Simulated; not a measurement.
# Charge state −1 of I_F in Rb2SiF6 (Fm-3m), part 2 of 2

How does the lattice of Rb2SiF6 (Fm-3m) respond to I_F at charge −1, and which states lie at the filling edge? The model is a cell of 72 host atoms with 1 F taken out and 1 I put in.

Plane-wave PAW DFT, LDA; relaxation and single points of a defect supercell at fixed charge in a uniform background.

So far: The starting structure; Geometry, LDA.

### 3. Levels and charges at this geometry

Level of this step: plane-wave PAW DFT, LDA; single point of a charged defect supercell on the structure relaxed with LDA.

This run also reports how far each state near the gap is spread, and the spin density at the nuclei.

qm1_M1.point/input.yaml

```yaml
crystal:
  checkpoint: "../qm1_M1.relax.run"
  host: checkpoint
total_charge: -1
basis:
  ecutwfc: 420
  xc_grid: 2
hamiltonian:
  xc: lda
kpoints:
  mp_grid: { grid: [1, 1, 1], shift: [0.25, 0.25, 0.25] }
magnetization:
  spin_polarized: true
  initial_magnetization: 1
  spin_locking: { lock_magnetization: hard }
scf:
  occupations: { method: fixed }
  max_iter: 60
output:
  forces: true
  eigenvalues: true
  charged_corrections:
    epsilon: 2.05
    static_epsilon: 4.75
    defect_position: [0.398113, 0.398113, 0.601887]
  eigenstates: { localisation: true }
  populations: true
  efg: {}
  band_densities: [{ bands: [v1, v1] }, { bands: [c1, c1] }]
  write_density: true
  write_potential: true
  volumetric_format: npy
  elf: true
checkpoint:
  write: "../qm1_M1.point.run"
  compress: false
  write_wavefunctions: false
  write_every: 100000
```

Run with:

```bash
$ dft run input.yaml --threads 4 --pin off --max-ram 6594MiB --backend cpu --events-out ev --progress --plain --runs-dir out
```

Numbers of over 12 decimals in the logs are rounded to 6 here.

Log:

```text
[...]
crystal.checkpoint: the structure is that of <dir>, a `relax` run, at its step 8: its result, under lda at a charge of -1 e; 72 atoms read, 0 with a starting moment; no density is read with it (checkpoint.read); crystal.structure_sha256 for this input is
Rb, I: output.efg is read without spin–orbit coupling, which moves field gradients at and beside such atoms by some per cent and up to a factor of two; PAW files take it under magnetization.noncollinear and magnetization.spin_orbit
[...]
Crystal: 72 atoms, lattice volume = 1078.958 Å³
Basis set: ecut = 420 eV, 21187 PW (Γ), exchange–correlation on 160×160×160 points (8 copies of the dense FFT grid, shifted against one another)
Bands: 334, of which v1, the nominal top of the filled ones, is band 262 counted from 1 (261 counted from 0)
Symmetry: 1 space group operations
[...]
k-points: 1
[...]
Starting moments: Σ|m| = 1 μB on 72 of 72 sites
[...]
SCF iter   1: F=—  HF=-100401.025480 eV  |F-HF|=—  |Δ(HF+E_count)|=         —  Δρ=4.93e-2 (↑4.93e-2 ↓4.86e-2)  dr2=1.27e2  dr2_m=4.04e-2  M=1.000 μB ∫|m|=1.006 μB  β_m=0.30  ethr=3.10e-3  ⟨swp⟩=6.0  Hψ=2612  notcnv=0  defer=140
[...]
SCF iter  12: F=-100350.854020 eV  HF=-100350.854020 eV  |F-HF|=1.45e-8  |Δ(HF+E_count)|=   9.62e-8  Δρ=1.55e-6 (↑1.53e-6 ↓1.55e-6)  dr2=9.76e-8  dr2_m=1.40e-10  M=1.000 μB ∫|m|=1.017 μB  ethr=1.91e-11  ⟨swp⟩=23.5  Hψ=6963  notcnv=0
SCF 1 converged in 12 iterations: F = -100350.854020 eV  dr2 = 9.76e-8
[...]
SCF converged after 12 iterations
[...]
Magnetization: 1.0000 μB (262.0000 up, 261.0000 down)
Absolute magnetization: 1.0175 μB (∫|ρ↑−ρ↓|, with the PAW one-centre terms)
[...]
Per-site moments (μB) at R_I (Å): [(0.00272496, 1.095604), (0.00369393, 1.148560), (0.00399882, 0.694602), [... 69 left out ...]
Free energy (F): -100350.854020 eV
[...]
Internal energy: -100350.854020 eV  (E = F + TS)
E sigma→0 (E₀):  -100350.854020 eV
Fermi energy:    9.210745 (↑ 9.210745, ↓ 4.504169) eV
[...]
--- Forces (eV/Å), atoms counted from 1 ---
  atom   1  Rb     0.00867023     0.00910257    -0.00372175
  atom   2  Rb    -0.00071290    -0.00146137     0.00500941
  [... 7 atoms left out ...]
  atom  10  Rb    -0.00745195    -0.00702702    -0.00356369
  [... 4 atoms left out ...]
  atom  15  I     -0.00125149    -0.00478866     0.00140524
  [... 6 atoms left out ...]
  atom  22  F      0.00069852    -0.01235524    -0.00262091
  [... 6 atoms left out ...]
  atom  29  Rb    -0.00738857     0.00861649    -0.00222272
  [... 6 atoms left out ...]
  atom  36  F      0.00689203    -0.00101644    -0.00517366
  [... 7 atoms left out ...]
  atom  44  F     -0.01221237    -0.00025147    -0.00311423
  [... 2 atoms left out ...]
  atom  47  Rb     0.00655095    -0.00678673    -0.00290743
  [... 4 atoms left out ...]
  atom  52  F     -0.00017224     0.01537497    -0.00108672
  [... 13 atoms left out ...]
  atom  66  Si     0.00402593    -0.00005718     0.01666860
  [... 6 atoms left out ...]
  max |Σ_I F_I| component: 3.39e-5 eV/Å
--- PAW observables at the nuclei: V_zz in 10²¹ V/m², potentials from the cell's mean, atoms counted from 1 ---
  atom   1  Rb V_zz =    -4.721391   η = 0.1424   by run symmetry: allowed
            electrostatic potential = -5306.545061 V   contact ρ = 360323.654534 e/Å³   contact ρ_s (e/Å³): all electrons +0.987855, valence +0.975734
  [... 16 lines on atoms farther from the defect left out ...]
  atom  10  Rb V_zz =    -4.747403   η = 0.1479   by run symmetry: allowed
[...]
atom  15  I  V_zz =   +44.125740   η = 0.0201   by run symmetry: allowed
[...]
atom  22  F  V_zz =   +10.510530   η = 0.0490   by run symmetry: allowed
[...]
atom  29  Rb V_zz =    -5.013858   η = 0.1378   by run symmetry: allowed
[...]
atom  36  F  V_zz =   +10.489650   η = 0.0508   by run symmetry: allowed
[...]
atom  44  F  V_zz =   +10.509994   η = 0.0487   by run symmetry: allowed
[...]
atom  47  Rb V_zz =    -5.017982   η = 0.1384   by run symmetry: allowed
[...]
atom  52  F  V_zz =   +10.487686   η = 0.0507   by run symmetry: allowed
[...]
atom  66  Si V_zz =    +0.893962   η = 0.0117   by run symmetry: allowed
[...]
--- Charged-cell corrections in eV (Makov–Payne, q = -1.000 e, ε = 2.050 of the electrons, 4.750 with the ions) ---
[...]
E_corr1          = +0.989022  (monopole, q²α_M/2εL)
  F Makov-Payne    = n/a  (the rows are of the electrons' constant alone; dft place-levels tells what screens the charge)
[...]
--- Band table (eV) ---
[...]
--- Löwdin populations: 72 sites ---
  site symbol       q [e]    m [muB]
     0     Rb      8.1838     0.0298
     1     Rb      8.1798     0.0441
  [... 7 atoms left out ...]
     9     Rb      8.1837     0.0299
  [... 4 atoms left out ...]
    14      I     17.2729     0.0403
  [... 6 atoms left out ...]
    21      F      7.5179     0.0109
  [... 6 atoms left out ...]
    28     Rb      8.1825     0.0292
  [... 6 atoms left out ...]
    35      F      7.5180     0.0109
  [... 7 atoms left out ...]
    43      F      7.5179     0.0109
  [... 2 atoms left out ...]
    46     Rb      8.1825     0.0292
  [... 4 atoms left out ...]
    51      F      7.5179     0.0109
  [... 13 atoms left out ...]
    65     Si      2.4493     0.0840
  [... 6 atoms left out ...]
  spilling = 0.006467 (of n_electrons = 523.000000)
--- Band densities, each state counted as filled ---
  window                                       electrons  max residual (eV)  cut levels
  bands: [v1, v1]                    1.000000 + 1.000000             3.3e-4           0
  bands: [c1, c1]                    1.000000 + 1.000000             2.7e-4           0
```

The job ended after 72 s (4 threads of Arm Neoverse V2, shared host; peak memory 3.5 GiB; 4.7 min of CPU time).

Reading the cycles: dr2 is the Hartree energy of the density residual (eV), the measure of convergence; HF is the Harris–Foulkes estimate of the energy, which meets the free energy F at convergence.

From eigenstates.tsv, first k-point; energies on the run's zero. The participation number counts the atoms that a state is spread over, of 72; bands count from 0.

```
spin  band  energy (eV)  occupation  participation  largest share on  share
down   255        1.533        1.00           17.1               F33   0.11
down   256        1.571        1.00           17.5               F61   0.07
down   257        1.635        1.00            4.6               F36   0.23
down   258        3.753        1.00            2.8               I15   0.57
down   259        4.487        1.00            1.9               I15   0.72
down   260        4.504        1.00            1.9               I15   0.72
down   261        9.280        0.00           58.1              Si66   0.06
down   262       10.085        0.00            9.3              Si66   0.25
down   263       10.662        0.00           61.0               F69   0.04
down   264       11.125        0.00           47.6               F25   0.03
down   265       11.126        0.00           48.9                F7   0.04
  up   256        1.566        1.00           17.7               F61   0.07
  up   257        1.620        1.00            4.7               F36   0.23
  up   258        3.684        1.00            2.9               I15   0.57
  up   259        4.468        1.00            1.9               I15   0.72
  up   260        4.485        1.00            1.9               I15   0.72
  up   261        9.211        1.00           50.5              Si66   0.07
  up   262        9.953        0.00            9.8              Si66   0.24
  up   263       10.609        0.00           61.3               F69   0.03
  up   264       11.065        0.00           46.7               F25   0.03
  up   265       11.069        0.00           48.3                F7   0.04
  up   266       11.276        0.00           34.9               I15   0.06
```

Under LDA at one point at (¼, ¼, ¼), the highest filled state is spin up, spread over 50 of 72 atoms, and the lowest empty one, 0.07 eV above it, is spin down, spread over 58 of 72 atoms.

Löwdin populations of the atoms near the centre, and their excess over far atoms of the same element, which can also hold differences between inequivalent host sites (the log counts sites from 0):

| atom | distance from the centre (Å) | electrons | excess |
| --- | --- | --- | --- |
| I15 | 1.01 | 17.273 | - |
| Si66 | 1.66 | 2.449 | 0.220 |
| F22 | 2.37 | 7.518 | -0.004 |
| F36 | 2.37 | 7.518 | -0.004 |
| F52 | 2.37 | 7.518 | -0.004 |
| F44 | 2.37 | 7.518 | -0.004 |
| Rb1 | 3.15 | 8.184 | 0.012 |
| Rb29 | 3.15 | 8.182 | 0.010 |

The atoms' spheres hold 0.23 of the 1 μB, none over 0.03 μB.

Isotropic hyperfine couplings from the contact spin densities (Fermi contact term with core polarisation, no dipolar part), the largest:

| atom | isotope | distance from the centre (Å) | contact spin density (e/Å³) | A (MHz) |
| --- | --- | --- | --- | --- |
| I15 | 127I | 1.01 | 4.60 | 614.2 |
| Si66 | 29Si | 1.66 | 3.81 | -501.7 |
| F22 | 19F | 2.37 | 0.686 | 427.9 |
| F44 | 19F | 2.37 | 0.685 | 427.2 |
| F36 | 19F | 2.37 | 0.645 | 402.4 |
| F52 | 19F | 2.37 | 0.645 | 402.1 |
| F14 | 19F | 4.69 | 0.463 | 288.5 |
| F59 | 19F | 3.35 | 0.351 | 218.9 |
| F25 | 19F | 6.60 | 0.350 | 218.2 |
| F45 | 19F | 6.60 | 0.350 | 218.0 |

Spin density in the ac plane at fractional y = 0.396, through the centre, with atoms of Rb and F within 0.45 Å of it.

Values in units of 1e-2 e/Å³, 13 rows by 16 columns, each cell a mean:
```
0.1 0.3 0.0 0.1 0.0 0.1 0.1 0.0 0.0 0.1 0.1 0.1 0.0 0.0 0.0 0.0
0.1 0.1 0.0 0.0 0.0 0.1 0.1 0.0 0.0 0.2 0.2 0.0 0.0 0.1 0.2 0.0
0.1 0.1 0.1 0.0 0.0 0.0 0.0 0.1 0.1 0.1 0.1 0.1 0.1 0.0 0.1 0.0
0.1 0.1 0.1 0.0 0.3 0.4 0.0 0.1 0.1 0.1 0.2 0.1 0.1 0.1 0.0 0.0
0.1 0.2 0.0 0.0 0.4 1.0 0.1 0.5 0.2 0.9 0.1 0.2 0.1 0.0 0.1 0.0
0.1 0.3 0.0 0.0 0.2 0.6 0.1 1.7 1.6 1.7 0.2 0.1 0.1 0.0 0.3 0.0
0.1 0.0 0.0 0.0 0.0 0.0 0.0 0.5 1.0 0.3 0.0 0.1 0.1 0.0 0.0 0.0
0.0 0.4 0.1 0.1 0.0 0.0 0.0 0.1 0.1 2.4 0.1 0.1 0.0 0.1 0.0 0.0
0.1 0.1 0.0 0.1 0.0 0.1 0.1 0.1 0.1 0.0 0.0 0.1 0.1 0.1 0.1 0.0
0.1 0.1 0.1 0.1 0.1 0.0 0.1 0.0 0.1 0.2 0.2 0.2 0.1 0.0 0.0 0.0
0.0 0.0 0.1 0.1 0.1 0.0 0.0 0.0 0.0 0.0 0.1 0.2 0.1 0.0 0.0 0.0
0.1 0.4 0.1 0.1 0.1 0.0 0.2 0.1 0.0 0.3 0.1 0.1 0.1 0.0 0.3 0.0
0.1 0.0 0.0 0.1 0.1 0.0 0.0 0.0 0.1 0.1 0.1 0.0 0.1 0.1 0.0 0.0
```
Columns run along a (11.5 Å), rows up along c (11.5 Å). Atoms in or near the plane, at fractional coordinates: Rb at (0.37, 0.35), F at (0.40, 0.10), F at (0.10, 0.11), F at (0.10, 0.39), Rb at (0.37, 0.90), F at (0.08, 0.60), F at (0.08, 0.92), Rb at (0.87, 0.38), F at (0.88, 0.12), F at (0.61, 0.10), F at (0.60, 0.40), Rb at (0.88, 0.87), F at (0.88, 0.59), F at (0.60, 0.61) and more.

Electrostatic potential energy in the ac plane at fractional y = 0.396, through the centre, with atoms of Rb and F within 0.45 Å of it. With pseudopotentials it is smooth inside the atoms' cores, unlike the true potential.

Ten even steps from '_' (-70 eV) to '@' (11 eV), each cell a mean:
```
@@****##@@@@@@@@%%##****%%@@@@@@@@%%%%%%@@@@@@@@@@%%%%%%@@@@@@@@
@@++--==##@@@@@@%%**..__::**%%@@@@%%====**@@@@@@%%##----++%%@@@@
@@%%++==++@@@@@@@@##::____..**@@@@@@++----**@@@@@@##..____--##@@
@@@@@@%%%%@@@@@@@@@@##--....**%%@@@@@@##++**@@@@@@%%++______++%%
@@@@@@@@@@@@@@@@@@@@@@%%######%%@@@@@@@@@@@@@@@@@@@@%%**----**%%
@@@@@@@@@@@@@@@@@@@@@@@@@@@@@@@@@@@@@@@@@@@@@@@@@@@@@@@@%%%%%%@@
@@@@@@@@@@@@@@%%####%%@@@@@@@@@@@@@@@@@@@@@@@@@@@@@@@@@@@@@@@@@@
@@%%%%@@@@@@@@%%########%%@@@@@@@@@@%%@@@@@@@@@@@@@@@@@@@@@@@@@@
%%++==**%%@@@@%%##########%%@@@@@@##====##@@@@@@@@@@%%++++##@@@@
@@**----++@@@@@@%%####**##%%@@@@@@%%==--==##@@@@@@@@%%==--==##@@
%%%%##++**@@@@@@@@@@%%%%%%@@@@%%%%%%%%**++%%@@@@@@@@@@%%**++**%%
%%%%%%@@@@@@@@@@@@@@@@@@@@@@@@@@%%%%%%@@@@@@@@@@@@@@@@@@@@@@@@@@
@@%%%%@@@@@@@@@@@@@@@@@@@@@@@@@@@@%%##%%@@@@@@@@@@%%%%%%@@@@@@@@
@@**==++##@@@@@@%%##**##%%@@@@@@@@##====**@@@@@@%%**::--++%%@@@@
@@%%==--==%%@@@@%%**..__::**%%@@@@%%++--==##@@@@%%++______==%%@@
@@@@%%**++%%@@@@@@##::____..##@@@@@@@@****%%@@@@@@%%==____..**@@
@@@@@@@@@@@@@@@@@@@@##::__..**%%@@@@@@@@@@@@@@@@@@@@%%**====##%%
@@@@@@@@@@@@@@@@@@@@@@%%##**##%%@@@@@@@@@@@@@@@@@@@@@@@@%%%%%%@@
@@@@@@@@@@@@@@@@@@@@@@@@@@@@@@@@@@@@@@@@@@@@@@@@@@@@@@@@@@@@@@@@
@@%%##%%@@@@@@@@@@@@@@@@%%@@@@@@@@@@%%@@@@@@@@@@@@@@%%**##@@@@@@
@@**====**@@@@@@@@@@@@**==++%%@@@@%%++==**@@@@@@@@@@%%==--++%%@@
@@%%++--==%%@@@@@@@@@@##==--++%%@@%%++----**@@@@@@@@@@##====**@@
%%%%%%####%%@@@@@@@@@@@@##++++%%%%%%%%**++**@@@@@@@@@@@@%%%%%%@@
@@%%%%@@@@@@@@@@@@@@@@@@@@@@@@@@%%%%%%@@@@@@@@@@@@@@@@@@@@@@@@@@
```
Columns run along a (11.5 Å; values clipped at the 3rd and 97th percentile), rows up along c (11.5 Å). Atoms in or near the plane, at fractional coordinates: Rb at (0.37, 0.35), F at (0.40, 0.10), F at (0.10, 0.11), F at (0.10, 0.39), Rb at (0.37, 0.90), F at (0.08, 0.60), F at (0.08, 0.92), Rb at (0.87, 0.38), F at (0.88, 0.12), F at (0.61, 0.10), F at (0.60, 0.40), Rb at (0.88, 0.87), F at (0.88, 0.59), F at (0.60, 0.61) and more.

Valence density in the ac plane at fractional y = 0.396, through the centre, with atoms of Rb and F within 0.45 Å of it. It is the smooth field of the valence electrons, not physical close to the nuclei.

Ten steps, logarithmic in the rise over the least value, from '0' (0 e/Å³) to '9' (11 e/Å³), each cell a mean:
```
46753101245542112454311123332112
47996201356665212588731124555311
25897410246666421479963124666541
11355310024566531146763113566653
10011111111344421002332101345553
10000112222111110000000000012332
11100123443211001110000000111111
34431123566432112454200001343111
47974113467643213688630002588532
37997311345543322589952001489853
23676411123333222346752100257863
22333210011222222223332111113432
34432100122211113454211123432111
36885201244432012688631135655311
25898421356664211489952135666531
12577521246666420146752113566642
10123310024666531012321001355542
10000000001344421000000000122321
12110000001122211110000001222111
35652000012443112344200002466421
36997300013787522578731002589842
24898520002699842479962000268863
22456421001367753246763100024543
33322211122223332223332101101122
```
Columns run along a (11.5 Å), rows up along c (11.5 Å). Atoms in or near the plane, at fractional coordinates: Rb at (0.37, 0.35), F at (0.40, 0.10), F at (0.10, 0.11), F at (0.10, 0.39), Rb at (0.37, 0.90), F at (0.08, 0.60), F at (0.08, 0.92), Rb at (0.87, 0.38), F at (0.88, 0.12), F at (0.61, 0.10), F at (0.60, 0.40), Rb at (0.88, 0.87), F at (0.88, 0.59), F at (0.60, 0.61) and more.

From the caveats of place-levels on the LDA run of this state at one point at (¼, ¼, ¼), each cut to its opening words:

- charge −1 (1 μB): how wide its charge is, is not read beside other atoms or cores, and a band state would take no correction
- charge −1 (1 μB): a band-filling correction moves a carrier to the host's band edge, which changes its energy by -0.444 eV

### 4. Outcome

```yaml
charge: −1
total_moment: 1.00 μB, locked in the input
energy_gained_in_the_first_finished_relaxation_of_this_state_as_set_up: 17.83 eV, from the randomly displaced start
largest_displacement_from_the_ideal_sites: 1.01 Å
neighbours_of_i15: Si 2.67, F 2.96, F 2.96, F 2.96, F 2.96, F 3.16, F 3.16, F 3.16, F 3.16, Rb 3.20, Rb 3.20, Rb 3.20, Rb 3.21 Å
move_of_i15_off_its_site: 1.01 Å
highest_filled_state_at_the_first_k_point: spin up, spread over 50 of 72 atoms
lowest_empty_state_at_the_first_k_point: 0.07 eV above it, spin down, spread over 58 of 72 atoms
```

At charge −1 the cell relaxes by 17.83 eV from its start (a figure that depends in part on that start) in its first finished relaxation; after the last one (LDA) atoms stand up to 1.01 Å from the ideal sites; at the first k-point the highest filled state is spread over 50 of 72 atoms and the lowest empty one lies 0.07 eV above it. place-levels (LDA) holds charge −1 at 1 μB, and puts (0/−1) at 7.62 eV (with band filling) above the valence top, with a gap of 7.55 eV. The energy fell by 17.830 eV from the randomly displaced start; against the sites as typed, I15 ends farthest off, by 1.01 Å, once the mean shift is taken out. I15 ends 1.01 Å from where it was put, so the defect's name tells the start alone. Under LDA at one point at (¼, ¼, ¼), the place-levels run that reads this state adds a band-filling term of -0.44 eV, which it does where it finds carriers beyond a band edge of the host. Under LDA the spin or a carrier reads as spread out; as far as it is, those hyperfine couplings shrink as the cell grows and aren't those of a centre alone. Limits: one k-point off the zone centre stands for the whole zone; LDA makes the gap too small and tends to spread out bound carriers; spin–orbit coupling, which can matter with heavy atoms, is left out.

[Logs are printed without paths, hosts, clocks, repeated set-up lines and the standing remarks that a program may print on its own settings, such as how far it seeks lower states.]

[Hosts, paths, dates, database ids (printed as entryN), source tags and the programs' standing remarks are cut or masked in the printed files.]

[A defect's name tells the site on which it was built; relaxed atoms can leave that site.]

[For some hosts the program warned that the k-mesh of the response run may be too coarse for force constants and the static dielectric constant; such warnings are not shown here.]
